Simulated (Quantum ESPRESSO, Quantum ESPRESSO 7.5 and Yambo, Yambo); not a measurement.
## MgF2 (Sellaite): one start, several treatments of the self-energy

Aim: compare treatments of exchange, screening and correlation for the gap of MgF2 (Sellaite).

Program: Quantum ESPRESSO 7.5 and Yambo 5.3.0. Level of theory: PBE and many-body steps on it, plane waves. Results are calculated unless marked as measured.

## Step 1: The starting structure

It takes space group P4_2/mnm (No. 136, tetragonal). Conventional cell: a = 4.625 Å, b = 4.625 Å, c = 3.052 Å, α = 90.00°, β = 90.00°, γ = 90.00°. Nearest to Mg lie 6 F at 1.98 to 2.00 Å. F has 3 Mg at 1.98 to 2.00 Å nearest. Farther neighbours and most contacts between anions are not listed.

The cell and positions come from the Crystallography Open Database and are kept as given unless a step says otherwise.

## Step 2: Empty states on the mesh, 4×4×4 mesh, 296 bands

This step: Quantum ESPRESSO 7.5; DFT, PBE, plane waves, norm-conserving pseudopotentials.

The sums over transitions need many empty states on a uniform mesh; this step solves for them.

Contents of pw.in:

```
&control
  calculation = 'nscf'
  prefix = 'x'
  outdir = 'o'
  pseudo_dir = 'pseudo'
/
&system
  ibrav = 0
  nat = 6
  ntyp = 2
  ecutwfc = 76.0
  nbnd = 296
  force_symmorphic = .true.
/
&electrons
  conv_thr = 1e-9
  electron_maxstep = 80
  diago_full_acc = .true.
  diago_thr_init = 5e-6
/
ATOMIC_SPECIES
  Mg 24.305 Mg.upf
  F 18.998 F.upf
CELL_PARAMETERS angstrom
  4.6250000000 0.0000000000 0.0000000000
  0.0000000000 4.6250000000 0.0000000000
  0.0000000000 0.0000000000 3.0520000000
ATOMIC_POSITIONS crystal
  Mg 0.0000000000 0.0000000000 0.0000000000
  Mg 0.5000000000 0.5000000000 0.5000000000
  F 0.3030000000 0.3030000000 0.0000000000
  F 0.1970000000 0.8030000000 0.5000000000
  F 0.6970000000 0.6970000000 0.0000000000
  F 0.8030000000 0.1970000000 0.5000000000
K_POINTS automatic
  4 4 4 0 0 0
```

Run with:

```console
> OMP_NUM_THREADS=1 mpirun -n 4 pw.x -nk 4 -in pw.in > pw.out
```

The program printed:

```text
Program PWSCF v.7.5 starts

     This program is part of the open-source Quantum ESPRESSO suite
     for quantum simulation of materials; please cite
         "P. Giannozzi et al., J. Phys.:Condens. Matter 21 395502 (2009);
         "P. Giannozzi et al., J. Phys.:Condens. Matter 29 465901 (2017);
         "P. Giannozzi et al., J. Chem. Phys. 152 154105 (2020);
     in publications or presentations arising from this work. More details at

     Atomic positions and unit cell read from directory:
     o/x.save/

     Message from routine setup:
[...]
k = 0.0000 0.0000-0.7577 (  4944 PWs)   bands (ev):

[...]
[... 25 further rows ...]
   141.4233 141.4233 141.5998 141.5998 142.2993 142.2993 143.8337 143.8337
   144.2195 144.2195 144.5381 144.5381 145.2051 145.2051 146.7279 146.7279

          k = 0.0000 0.2500 0.0000 (  4916 PWs)   bands (ev):

     [... further k-points ...]

     highest occupied, lowest unoccupied level (ev):     2.4127    9.5641

     XML data file, pseudopotentials, collected wavefunctions

=------------------------------------------------------------------------------=
   JOB DONE.
=------------------------------------------------------------------------------=
```

The job ended after 1.7 min (4 MPI ranks of Arm Neoverse V1, shared host; peak memory 0.72 GiB; 6.7 min of CPU time).

This step gave:

* gap: 7.151 eV
* k of the valence top: 0, 0, 0
* k of the conduction bottom: 0, 0, 0
* least direct gap: 7.151 eV
* k points computed: 21
* lowest point of the top converged band, above the valence top: 143.5006 eV

On this mesh the gap is 7.151 eV.

The density comes from a self-consistent run that is not shown.

## Step 3: Conversion and set-up

This step: Yambo 5.3.0; conversion and set-up on PBE, plane waves, norm-conserving pseudopotentials.

The states are converted to the many-body program's format and the q mesh is built.

Run with:

```console
> (cd o/x.save; p2y > p2y.log; mv SAVE ../..); yambo > setup.log
```

The program printed:

```text
 Yambo, version 5.3.0

 [02] CORE Variables Setup
 =========================

  [02.01] Unit cells
  ==================

  Cell kind             :  Unknown
  Atoms in the cell     :  Mg  F
  number of Mg atoms    :  2
  number of F  atoms    :   4

  List of atomic masses
  Mass of Mg    :  24.30500
  Mass of F     :  18.99800

  List of atomic coordinates    : [cc]
  Mg1       :  0.000000  0.000000  0.000000  order 1
  Mg2       :  4.369992  4.369992  2.883722  order 2
  F1       :  2.648215  2.648215  0.000000  order 3
  F2       :  1.721777  7.018207  2.883722  order 4
[...]
K/Q-points units:
 rlu = crystal or reduced units; cc = cartesian coordinates; iku = interal k-units

 Q [ 1]         [rlu]:  0.000000  0.000000  0.000000
 Q [ 2]         [rlu]:  0.000000  0.000000  0.250000
 Q [ 3]         [rlu]:  0.000000  0.000000 -0.500000
[...]
Q [ 8]         [rlu]:  0.000000 -0.500000  0.250000
 Q [ 9]         [rlu]:  0.000000 -0.500000 -0.500000
 Q [10]         [rlu]:  0.250000  0.250000  0.000000
     [... 9 further rows ...]
 Q [20]         [rlu]: -0.250000  0.250000 -0.250000
 Q [21]         [rlu]: -0.250000  0.250000  0.500000

  [03.01] X indexes
  =================

   [03.01.01] Sigma indexes
   ========================

 [06] Game Over & Game summary
```

Hardware: 1 MPI rank.

## Step 4: G0W0, Godby-Needs plasmon pole

G0W0 replaces the xc potential by the self-energy, built once from these orbitals. Only a window of levels is corrected, while the sums run over the empty bands that the input names.

This step: G0W0 on PBE, plane waves, norm-conserving pseudopotentials.

Contents of gw2.in:

```
HF_and_locXC
gw0
dyson
ppa
em1d
rim_cut
RandQpts= 1000000
RandGvec= 1 RL
EXXRLvcs= 76 Ry
VXCRLvcs= 304 Ry
Chimod= "HARTREE"
% BndsRnXp
 1 | 135 |
%
NGsBlkXp= 10 Ry
% LongDrXp
 1 | 1 | 1 |
%
% GbndRnge
 1 | 135 |
%
DysSolver= "n"
ExtendOut
PPAPntXp= 27.21138 eV
% QPkrange
 1 | 1 | 23 | 26 |
%
```

Run with:

```console
> OMP_NUM_THREADS=1 mpirun -n 4 yambo -F gw2.in -J gw2 -C gw2 > gw2.log
```

The program printed:

```text
 Yambo, version 5.3.0

 [02] CORE Variables Setup
 =========================

  [... cell, symmetries and grids as in the set-up ...]

  [02.05] Energies & Occupations
  ==============================

  [X] === General ===
  [X] Electronic Temperature                        :  0.000000  0.000000 [eV K]
  [X] Bosonic    Temperature                        :  0.000000  0.000000 [eV K]
  [X] Finite Temperature mode                       : no
  [X] El. density                                   :  0.73525E+24 [cm-3]
  [X] Fermi Level                                   :  2.412668 [eV]

  [X] === Gaps and Widths ===
  [X] Conduction Band Min                           :  7.151464 [eV]
  [X] Valence Band Max                              :  0.000000 [eV]
  [X] Filled Bands                                  :  24
  [X] Empty Bands                                   :   25  296
  [X] Direct Gap                                    :  7.151464 [eV]
  [X] Direct Gap localized at k                     :  1
  [X] Indirect Gap                                  :  7.151464 [eV]
  [X] Indirect Gap between kpts                     :  1  1
  [X] Last valence band width                       :  0.845480 [eV]
  [X] 1st conduction band width                     :  6.210616 [eV]

 [03] Transferred momenta grid and indexing
 ==========================================

 IBZ Q-points                                      :  21
 BZ  Q-points                                      :   64

 K/Q-points units:
 rlu = crystal or reduced units; cc = cartesian coordinates; iku = interal k-units

 Q [ 1]         [rlu]:  0.000000  0.000000  0.000000
 Q [ 2]         [rlu]:  0.000000  0.000000  0.250000
 Q [ 3]         [rlu]:  0.000000  0.000000 -0.500000
 Q [ 4]         [rlu]:  0.000000  0.250000  0.000000
 Q [ 5]         [rlu]:  0.000000  0.250000  0.250000
 Q [ 6]         [rlu]:  0.000000  0.250000 -0.500000
 Q [ 7]         [rlu]:  0.000000 -0.500000  0.000000
 Q [ 8]         [rlu]:  0.000000 -0.500000  0.250000
 Q [ 9]         [rlu]:  0.000000 -0.500000 -0.500000
 Q [10]         [rlu]:  0.250000  0.250000  0.000000
     [... 9 further rows ...]
 Q [20]         [rlu]: -0.250000  0.250000 -0.250000
 Q [21]         [rlu]: -0.250000  0.250000  0.500000

 [04] Coloumb potential Random Integration (RIM)
 ===============================================

  [04.01] RIM initialization
  ==========================

  * Diagonal components only detected *

  8 x (sBL volume)        :  0.070379 [a.u.]
  sBZ random points       :  1000000
  Points outside the sBZ  :   7992674
  RL volume               :  0.563034 [a.u.]
  Integrated volume       :  0.563551 [a.u.]

  [04.02] RIM integrals
  =====================

  Gamma point sphere radius             :  0.074891 [a.u.]
  Points outside the sphere             :   799783
  [Int_sBZ(q=0) 1/q^2]*(Vol_sBZ)^(-1/3) =:  7.529500
                                 should be <:  7.795600

  Summary of Coulomb integrals for non-metallic bands |Q|[au] RIM/Bare

  Q [1] 0.100000E-4 0.965865 * Q [4] 0.179725 0.947720
  Q [19] 0.254170 0.992136 * Q [10] 0.254170 0.991286
  Q [2] 0.272356 1.183800 * Q [5] 0.326311 1.093617
  Q [7] 0.359451 0.991474 * Q [11] 0.372532 1.055043
  Q [20] 0.372532 1.055038 * Q [13] 0.401878 0.995020
  Q [8] 0.450979 1.022924 * Q [14] 0.485473 1.016991
  Q [16] 0.508340 0.998172 * Q [3] 0.544711 1.045632
  Q [6] 0.573595 1.037236 * Q [17] 0.576704 1.008570
  Q [12] 0.601093 1.030719 * Q [21] 0.601093 1.031385
  Q [9] 0.652622 1.022178 * Q [15] 0.676917 1.019030
  Q [18] 0.745064 1.013318

 [WARNING] [Xp] User bands 1-135 break level degeneracy

 [05] Dipoles
 ============

  [05.01] Setup: observables and procedures
  =========================================

  [WARNING] [x,Vnl] slows the Dipoles computation. To neglect it rename the ns.kb_pp file

 [06] Dynamic Dielectric Matrix (PPA)
 ====================================

 [WR./gw2//ndb.pp]---------------------------------------------------------------
  Brillouin Zone Q/K grids (IBZ/BZ)                :   21   64   21   64
  RL vectors                                       :   6217 [WF]
  Coulomb cutoff potential                         : none
  Electronic Temperature                           :  0.000000 [K]
  Bosonic    Temperature                           :  0.000000 [K]
  PPA    diel. fun.  energies                      : Perdew, Burke & Ernzerhof(X)+Perdew, Burke & Ernzerhof(C)
  wavefunctions                                    : Perdew, Burke & Ernzerhof(X)+Perdew, Burke & Ernzerhof(C)
  Global Gauge                                     : length
  X matrix size                                    :  257
  X band range                                     :    1  135
  X e/h energy range                               : -1.000000 -1.000000 [eV]
  X Time ordering                                  : R
  X Hxc Kernel                                     : HARTREE
  X Drude frequency                                :  0.000000  0.000000
  X poles                                          :  100.0000 [o/o]
  RL vectors in the sum                            :   6217
  [r,Vnl] included                                 : yes
  Field direction                                  :  0.577350E-5  0.577350E-5  0.577350E-5
  BZ energy Double Grid                            : no
  BZ energy DbGd points                            : 0
  BZ Q point size factor                           : -1.000000
  X Optical Averaged directions                    : none

 [07] Local Exchange-Correlation + Non-Local Fock
 ================================================

 [VXC] Plane waves :   39381
 [EXS] Plane waves :   4937

 QP @ state[ 1 ] K range:  1  1
 QP @ state[ 1 ] b range:  23  26

 [xc] Functional : Perdew, Burke & Ernzerhof(X)+Perdew, Burke & Ernzerhof(C)
 [xc] LIBXC used to calculate xc functional
  PP Number of Atomic Species                      :  2
  NLCC RL compoments                               :   39381
  PP Number of Atomic Species                      :  2
  NLCC RL compoments                               :   39381

 [xc] E_xc :  -34.71706 [Ha]
      E_xc :  -69.43412 [Ry]

  Local XC kind (lXC) : Perdew, Burke & Ernzerhof(X)+Perdew, Burke & Ernzerhof(C)
  Non-Local XC kind (nlXC) : Hartree-Fock

  Corrections @ K [1] :  [eV]
 <23|nlXC|23> = -30.85452  0.13561E-16 <23|lXC|23> = -23.17976  0.000000
 <24|nlXC|24> = -31.03067  0.84255E-18 <24|lXC|24> = -23.22993  0.000000
 <25|nlXC|25> = -6.598233  0.18208E-18 <25|lXC|25> = -11.04286  0.000000
 <26|nlXC|26> = -5.042689  0.24037E-18 <26|lXC|26> = -10.20882 -0.18882E-15

 [08] Dyson equation: Newton solver
 ==================================

  [08.01] G0W0 (W PPA)
  ====================

  [  GW  ] Bands range     :    1  135
  [GW/PPA] G damping       :  0.100000 [eV]

  QP @ state[ 1 ] K range:  1  1
  QP @ state[ 1 ] b range:  23  26

   Sc/G bands                                       :    1  135
   Sc/G damping                                     :  0.100000 ev
   Sc bands terminator                              : no
   Sx RL components                                 :   4937

   QP @ state[ 1 ] K range                          :  1  1
   QP @ state[ 1 ] b range                          :  23  26
   GF energies kind                                 : Perdew, Burke & Ernzerhof(X)+Perdew, Burke & Ernzerhof(C)
   GF WF`s kind                                     : Perdew, Burke & Ernzerhof(X)+Perdew, Burke & Ernzerhof(C)
   Xs energies kind                                 : Perdew, Burke & Ernzerhof(X)+Perdew, Burke & Ernzerhof(C)
   Xs WF`s kind                                     : Perdew, Burke & Ernzerhof(X)+Perdew, Burke & Ernzerhof(C)

 [11] Game Over & Game summary
```

This step gave:

```yaml
g0w0_gap_on_the_points_computed: 11.12 eV
starting_gap_on_the_mesh: 7.151 eV
k_of_the_valence_top: 0, 0, 0
k_of_the_conduction_bottom: 0, 0, 0
least_direct_g0w0_gap_on_the_computed_points: 11.12 eV
z_at_the_valence_top: 0.8329
z_at_the_conduction_bottom: 0.8987
```

The gap on the mesh goes from 7.15 eV to 11.12 eV, a correction of +3.97 eV.

(Part 1 of 2 ends here.)

[Paths, hosts, dates, memory and timing lines, banners, echoed tables and standing remarks are left out of the program output.]

[Logs are printed without paths, hosts, clocks, repeated set-up lines and the standing remarks that a program may print on its own settings, such as how far it seeks lower states.]

[Runs of the session that timed out or met a known fault of the program may be left out.]

[Hosts, paths, dates, database ids (printed as entryN), source tags and the programs' standing remarks are cut or masked in the printed files.]
